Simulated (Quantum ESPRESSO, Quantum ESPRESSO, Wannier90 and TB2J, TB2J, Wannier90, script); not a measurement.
**VS2: a test of exchange couplings that could not be completed**

Aim: exchange couplings of VS2 from a Wannier model, and a test of them on the energies of other orders.

Program: Quantum ESPRESSO, Wannier90 and TB2J. Level of theory: PBE, plane waves, collinear spins. Results are calculated unless marked as measured.

### 1. The structure

It takes space group R-3m (No. 166, trigonal). Conventional cell: a = 3.269 Å, b = 3.269 Å, c = 18.424 Å, α = 90.00°, β = 90.00°, γ = 120.00°. Nearest to V lie 6 S at 2.36 Å. Nearest to S lie 3 V at 2.36 Å. Farther neighbours and most contacts between anions are not listed.

The cell is taken from the Materials Project. The cell comes from a database of computed structures and need not be a phase that has been made.

### 2. Self-consistent run

Isotropic couplings come from the two spin channels of a collinear state, so this run has no spin–orbit coupling. It also sets the energy scale for the windows.

Starting order: parallel moments.

scf.in reads:

```
&control
  calculation = 'scf', prefix = 'w', outdir = './tmp', pseudo_dir = './pseudo'
/
&system
  ibrav = 0, nat = 3, ntyp = 2
  ecutwfc = 71
  occupations = 'smearing', smearing = 'fd', degauss = 0.003675
  nbnd = 21
  nspin = 2
  starting_magnetization(1) = 0.231
/
&electrons
  conv_thr = 1e-09, mixing_beta = 0.4, mixing_mode = 'plain', electron_maxstep = 100
/
CELL_PARAMETERS angstrom
 1.63427494 0.94354908 6.14134212
 -1.63427494 0.94354908 6.14134212
 0.00000000 -1.88709815 6.14134212
ATOMIC_SPECIES
 V 1.0 V.upf
 S 1.0 S.upf
ATOMIC_POSITIONS crystal
 V 0.00000000 0.00000000 0.00000000
 S 0.74390663 0.74390663 0.74390663
 S 0.25609337 0.25609337 0.25609337
K_POINTS automatic
 8 8 8 0 0 0
```

The run is started by

```
$ OMP_NUM_THREADS=1 mpirun -n 4 pw.x -nk 4 -in scf.in > scf.out
```

Numbers of over 12 decimals in the logs are rounded to 6 here.

Output:

```text
[excerpt: banner, timings and solver notes left out]
Program PWSCF v.7.5 starts
     bravais-lattice index     =            0
     lattice parameter (alat)  =      12.1410  a.u.
     unit-cell volume          =     383.4430 (a.u.)^3
     number of atoms/cell      =            3
     number of atomic types    =            2
     number of electrons       =        25.00
     number of Kohn-Sham states=           21
     kinetic-energy cutoff     =      71.0000  Ry
     charge density cutoff     =     284.0000  Ry
     scf convergence threshold =      1.0E-09
     mixing beta               =       0.4000
     number of iterations used =            8  plain     mixing
     Exchange-correlation= PBE
                           (   1   4   3   4   0   0   0)
     celldm(1)=  12.140990  celldm(2)=   0.000000  celldm(3)=   0.000000
     celldm(4)=   0.000000  celldm(5)=   0.000000  celldm(6)=   0.000000
     crystal axes: (cart. coord. in units of alat)
               a(1) = (   0.254372   0.146862   0.955890 )
               a(2) = (  -0.254372   0.146862   0.955890 )
               a(3) = (   0.000000  -0.293724   0.955890 )
     reciprocal axes: (cart. coord. in units 2 pi/alat)
               b(1) = (  1.965623  1.134853  0.348715 )
               b(2) = ( -1.965623  1.134853  0.348715 )
               b(3) = (  0.000000 -2.269705  0.348715 )
     PseudoPot. # 1 for V  read from file:
     ./pseudo/V.upf
     Pseudo is Norm-conserving + core correction, Zval = 13.0
     Generated using ONCVPSP code by D. R. Hamann
     PseudoPot. # 2 for S  read from file:
     ./pseudo/S.upf
     Pseudo is Norm-conserving + core correction, Zval =  6.0
     Generated using ONCVPSP code by D. R. Hamann
     atomic species   valence    mass     pseudopotential
     V                13.00     1.00000     V ( 1.00)
     S                 6.00     1.00000     S ( 1.00)
     Starting magnetic structure
     atomic species   magnetization
     V               0.231
     S               0.000
     12 Sym. Ops., with inversion, found
   Cartesian axes
     site n.     atom                  positions (alat units)
         1        V      tau(   1) = (   0.0000000   0.0000000   0.0000000  )
         2        S      tau(   2) = (  -0.0000000   0.0000000   2.1332794  )
         3        S      tau(   3) = (   0.0000000   0.0000000   0.7343915  )
[... cut ...]
     estimated scf accuracy    <       0.00000003 Ry
     total magnetization       =     0.72 Bohr mag/cell
     absolute magnetization    =     1.00 Bohr mag/cell
     iteration # 13     ecut=    71.00 Ry     beta= 0.40
     total energy              =    -191.95393890 Ry
     estimated scf accuracy    <          9.6E-09 Ry
     total magnetization       =     0.72 Bohr mag/cell
     absolute magnetization    =     1.00 Bohr mag/cell
     iteration # 14     ecut=    71.00 Ry     beta= 0.40
     total energy              =    -191.95393893 Ry
     estimated scf accuracy    <          1.2E-09 Ry
     total magnetization       =     0.72 Bohr mag/cell
     absolute magnetization    =     1.00 Bohr mag/cell
     iteration # 15     ecut=    71.00 Ry     beta= 0.40
     Magnetic moment per site  (integrated on atomic sphere of radius R)
     atom   1 (R=0.152)  charge= 10.6712  magn=  0.6961
     atom   2 (R=0.152)  charge=  3.9858  magn= -0.0472
     atom   3 (R=0.152)  charge=  3.9858  magn= -0.0472
     End of self-consistent calculation
     Number of k-points >= 100: set verbosity='high' to print the bands.
     the Fermi energy is     7.8995 ev
!    total energy              =    -191.95393893 Ry
     estimated scf accuracy    <          3.8E-10 Ry
     smearing contrib. (-TS)   =      -0.00078199 Ry
     internal energy E=F+TS    =    -191.95315694 Ry
     The total energy is F=E-TS. E is the sum of the following terms:
     one-electron contribution =    -124.11320927 Ry
     hartree contribution      =      70.22676893 Ry
     xc contribution           =     -35.53123227 Ry
     ewald contribution        =    -102.53548433 Ry
     total magnetization       =     0.72 Bohr mag/cell
     absolute magnetization    =     1.00 Bohr mag/cell
     convergence has been achieved in  15 iterations
     XML data file, charge density, pseudopotentials, collected wavefunctions
     Called by init_run:
     Called by electrons:
     Called by c_bands:
     Called by *egterg:
     Called by h_psi:
                                        0.00s GPU  (    1982 calls)
     General routines
     Parallel routines
=------------------------------------------------------------------------------=
   JOB DONE.
=------------------------------------------------------------------------------=
=------------------------------------------------------------------------------=
   JOB DONE.
=------------------------------------------------------------------------------=
```

Elapsed: 3 min, on 4 MPI ranks of Intel Xeon Platinum 8559C (Emerald Rapids), shared host.

Numbers from this step:

```yaml
fermi_energy: 7.899 eV
magnetization: 0.72 μB
absolute_magnetization: 1 μB
```

Spin moment in the sphere by atom:

```
atom  spin moment in the sphere (μB)
  V1                           0.696
  S2                          -0.047
  S3                          -0.047
```

The largest moment ends at 0.70 μB, far under the largest typed one.

### 3. Non-self-consistent run

This interface needs every point of a uniform mesh, without symmetry, and many empty states for the outer window.

nscf.in reads:

```
&control
  calculation = 'nscf', prefix = 'w', outdir = './tmp', pseudo_dir = './pseudo', verbosity = 'low'
/
&system
  ibrav = 0, nat = 3, ntyp = 2
  ecutwfc = 71
  occupations = 'smearing', smearing = 'fd', degauss = 0.003675
  nbnd = 27
  nspin = 2
  starting_magnetization(1) = 0.231
  nosym = .true., noinv = .true.
/
&electrons
  conv_thr = 1e-09, mixing_beta = 0.4, mixing_mode = 'plain', electron_maxstep = 100, diago_full_acc = .true.
/
CELL_PARAMETERS angstrom
 1.63427494 0.94354908 6.14134212
 -1.63427494 0.94354908 6.14134212
 0.00000000 -1.88709815 6.14134212
ATOMIC_SPECIES
 V 1.0 V.upf
 S 1.0 S.upf
ATOMIC_POSITIONS crystal
 V 0.00000000 0.00000000 0.00000000
 S 0.74390663 0.74390663 0.74390663
 S 0.25609337 0.25609337 0.25609337
K_POINTS crystal
125
 0.0000000000 0.0000000000 0.0000000000 0.00800000
 0.0000000000 0.0000000000 0.2000000000 0.00800000
 0.0000000000 0.0000000000 0.4000000000 0.00800000
 ... (the rest of the uniform mesh)
```

The run is started by

```
$ OMP_NUM_THREADS=1 mpirun -n 4 pw.x -nk 4 -in nscf.in > nscf.out
```

Output:

```text
[excerpt: banner, timings and solver notes left out]
[banner, memory and clock lines left out]
     bravais-lattice index     =            0
     lattice parameter (alat)  =      12.1410  a.u.
     unit-cell volume          =     383.4430 (a.u.)^3
     number of atoms/cell      =            3
     number of atomic types    =            2
     number of electrons       =        25.00
     number of Kohn-Sham states=           27
     kinetic-energy cutoff     =      71.0000  Ry
     charge density cutoff     =     284.0000  Ry
[...]
new r_m :   0.1518 (alat units)  1.8424 (a.u.) for type    2
     The potential is recalculated from file :
     ./tmp/w.save/charge-density
     Starting wfcs are   18 randomized atomic wfcs +    9 random wfcs
     Band Structure Calculation
     End of band structure calculation
     Number of k-points >= 100: set verbosity='high' to print the bands.
     the Fermi energy is     7.8379 ev
     (compare with:     7.8995 eV, computed in scf)
     XML data file, pseudopotentials, collected wavefunctions
                                        0.00s GPU  (    3105 calls)
                                        0.00s GPU  (    3105 calls)
```

Wall time 3.9 min (4 MPI ranks); 15 min of CPU time.

### 4. The interface to Wannier90, spin up

Overlaps and projections are written for Wannier90; the same call with spin_component = 'down' serves the other channel.

pw2wan.in reads:

```
&inputpp
  outdir = './tmp', prefix = 'w', seedname = 'w_up'
  write_mmn = .true., write_amn = .true., spin_component = 'up'
/
```

The run is started by

```
$ OMP_NUM_THREADS=1 mpirun -n 4 pw2wannier90.x -in pw2wan.in > pw2wannier90_up.out
```

Output:

```text
[excerpt: banner, timings and solver notes left out]
[banner, memory and clock lines left out]
     Reading nscf_save data
     ./tmp/w.save/
     IMPORTANT: XC functional enforced from input :
     Exchange-correlation= PBE
                           (   1   4   3   4   0   0   0)
     Any further DFT definition will be discarded
     Please, verify this is what you really want
     Reading collected, re-writing distributed wavefunctions
      Spin CASE ( up )
  Wannier mode is: standalone
  -----------------
  *** Reading nnkp
  -----------------
[...]
[... cut ...]
   -0.000000    0.000000    0.734382  1  2  1    1.000000
   -0.000000    0.000000    0.734382  1  3  1    1.000000
  Reading data about k-point neighbours
  All neighbours are found
  Opening pp-files
  *** Compute  A projections
  Number of local k points =      250
  AMN calculated
  ---------------
  *** Compute  M
  ---------------
  Number of local k points =      250
  MMN calculated
  *** Orbital terms are not computed
  *** SHC terms are not computed
  ----------------
  *** Write bands
  ----------------
  *** Plot info is not printed
  *** Parity info is not printed
  ------------
  *** Stop pp
  ------------
     Internal routines:
     Internal routines:
```

Run time: 20 s. Hardware: 4 MPI ranks; 78 s of CPU time.

### 5. A changed input

This run tests a mistake that is easy to make.

w_up.win reads:

```
num_wann = 14
num_bands = 23
exclude_bands = 1-4
dis_win_max = 20.52
dis_froz_max = 10.9
dis_num_iter = 200
dis_conv_tol = 1e-7
dis_mix_ratio = 0.8
num_iter = 100
conv_tol = 1e-6
conv_window = 4
num_print_cycles = 50
guiding_centres = true
write_hr = true
write_xyz = true
num_iters = 100
begin projections
f=0.000000,0.000000,0.000000:s;d
f=0.743907,0.743907,0.743907:s;p
f=0.256093,0.256093,0.256093:s;p
end projections
begin unit_cell_cart
ang
 1.63427494 0.94354908 6.14134212
 -1.63427494 0.94354908 6.14134212
 0.00000000 -1.88709815 6.14134212
end unit_cell_cart
begin atoms_frac
V 0.00000000 0.00000000 0.00000000
S 0.74390663 0.74390663 0.74390663
S 0.25609337 0.25609337 0.25609337
end atoms_frac
mp_grid = 5 5 5
begin kpoints
 0.0000000000 0.0000000000 0.0000000000
 0.0000000000 0.0000000000 0.2000000000
 0.0000000000 0.0000000000 0.4000000000
 ... (the rest of the uniform mesh)
end kpoints
```

The run is started by

```
$ OMP_NUM_THREADS=1 wannier90.x w_up > wannier90_bad.out
```

Output:

```text
[excerpt: banners, tables of k-points and intermediate centres left out]
The following section of file w_up.win contained unrecognised keywords
 num_iters = 100
 Exiting.......
 Unrecognised keyword(s) in input file, see also output file
 (rank: 0)
```

The run ended with an error.

The program's message: “Unrecognised keyword(s) in input file, see also output file”

A key was misspelt on purpose.

Wannier90 stops at any keyword that it doesn't know. The line has to be spelt as in its list of keywords or removed.

### 6. Subspace and localisation, spin up

Wannier90 first disentangles the subspace, then fixes the gauge.

Edit w_up.win of step 5 so:

```diff
@@ -15,3 +15,2 @@
 write_xyz = true
-num_iters = 100
 begin projections
```

The run is started by

```
$ OMP_NUM_THREADS=1 mpirun -n 4 wannier90.x w_up > wannier90_up.out
```

Output:

```text
[excerpt: banners, tables of k-points and intermediate centres left out]
                                    SYSTEM
                                    ------
                              Lattice Vectors (Ang)
                    a_1     1.634275   0.943549   6.141342
                    a_2    -1.634275   0.943549   6.141342
                    a_3     0.000000  -1.887098   6.141342
                   Unit Cell Volume:      56.82038  (Ang^3)
                        Reciprocal-Space Vectors (Ang^-1)
                    b_1     1.922316   1.109850   0.341032
[...]
 All done: wannier90 exiting
```

Read from the output:

- gauge-invariant spread: 15.61 Å²
- diagonal spread: 0.01084 Å²
- off-diagonal spread: 2.876 Å²
- total spread: 18.50 Å²

Interpolated by postw90 (geninterp) along a path through the zone, the model misses the run's bands near the Fermi energy by 10 meV r.m.s. (46 meV at most).

### 7. Subspace and localisation, spin down

w_dn.win is the same file as w_up.win; the overlaps are those of the other spin channel.

The run is started by

```
$ OMP_NUM_THREADS=1 mpirun -n 4 wannier90.x w_dn > wannier90_dn.out
```

Output:

```text
[excerpt: banners, tables of k-points and intermediate centres left out]
                                    SYSTEM
                                    ------
                              Lattice Vectors (Ang)
                    a_1     1.634275   0.943549   6.141342
                    a_2    -1.634275   0.943549   6.141342
                    a_3     0.000000  -1.887098   6.141342
                   Unit Cell Volume:      56.82038  (Ang^3)
                        Reciprocal-Space Vectors (Ang^-1)
                    b_1     1.922316   1.109850   0.341032
[...]
 All done: wannier90 exiting
```

Numbers from this step:

| Quantity | Value |
| --- | --- |
| gauge-invariant spread | 15.87 Å² |
| diagonal spread | 0.01157 Å² |
| off-diagonal spread | 2.905 Å² |
| total spread | 18.79 Å² |

Interpolated by postw90 (geninterp) along a path through the zone, the model misses the run's bands near the Fermi energy by 11 meV r.m.s. (63 meV at most).

### 8. Couplings by TB2J

The run is started by

```
$ OMP_NUM_THREADS=1 wann2J.py --posfile POSCAR --efermi 7.8995 --kmesh 9 9 9 --elements V --prefix_up w_up --prefix_down w_dn --emin -15.6 --nz 60 --rcut 8 --np 1 --output_path TB2J_results > tb2j.out
```

Output:

```text
TB2J version 0.9.22
Copyright (C) 2018-2026  TB2J group.
This software is distributed with the 2-Clause BSD License, without any warranty. For more details, see the LICENSE file delivered with this software.
Reading atomic structure from file ./POSCAR.
Reading Wannier90 hamiltonian: spin up.
Reading Wannier90 hamiltonian: spin down.
Starting to calculate exchange.
Using CPU for calculation.
starting to prepare eigenvalues and eigenvectors for 729 k-points...
Finished preparing eigenvalues and eigenvectors.
starting to prepare eigenvalues and eigenvectors for 729 k-points...
Finished preparing eigenvalues and eigenvectors.
A gap is found at -14.852038, set emin to it.
Green's function Calculation started.
All calculation finished. The results are in TB2J_results directory.
```

The first shells as TB2J gives them (meV; mean, least and largest), not tested:

```
pair  distance (Å)  pairs     mean   least  largest
 V-V         3.269      6     2.34    2.31     2.41
 V-V         5.661      6    0.484   0.461    0.529
 V-V         6.425      6    0.124   0.122    0.125
 V-V         6.537      6   -0.835  -0.854   -0.797
 V-V         7.208      6  0.00780  0.0067     0.01
```

(Continued in part 2 of 2.)

[Logs and program files are shortened in this print: banners, set-up blocks, solver, clock and traceback lines can be left out without a mark of their own.]

[Logs are printed without paths, hosts, clocks, repeated set-up lines and the standing remarks that a program may print on its own settings, such as how far it seeks lower states.]

[Hosts, paths, dates, database ids (printed as entryN), source tags and the programs' standing remarks are cut or masked in the printed files.]

[Where a cell is said to come from a database of computed structures, the database is the Materials Project.]

[Lattice constants of own cells that a recipe calls measured were typed without a cited source.]
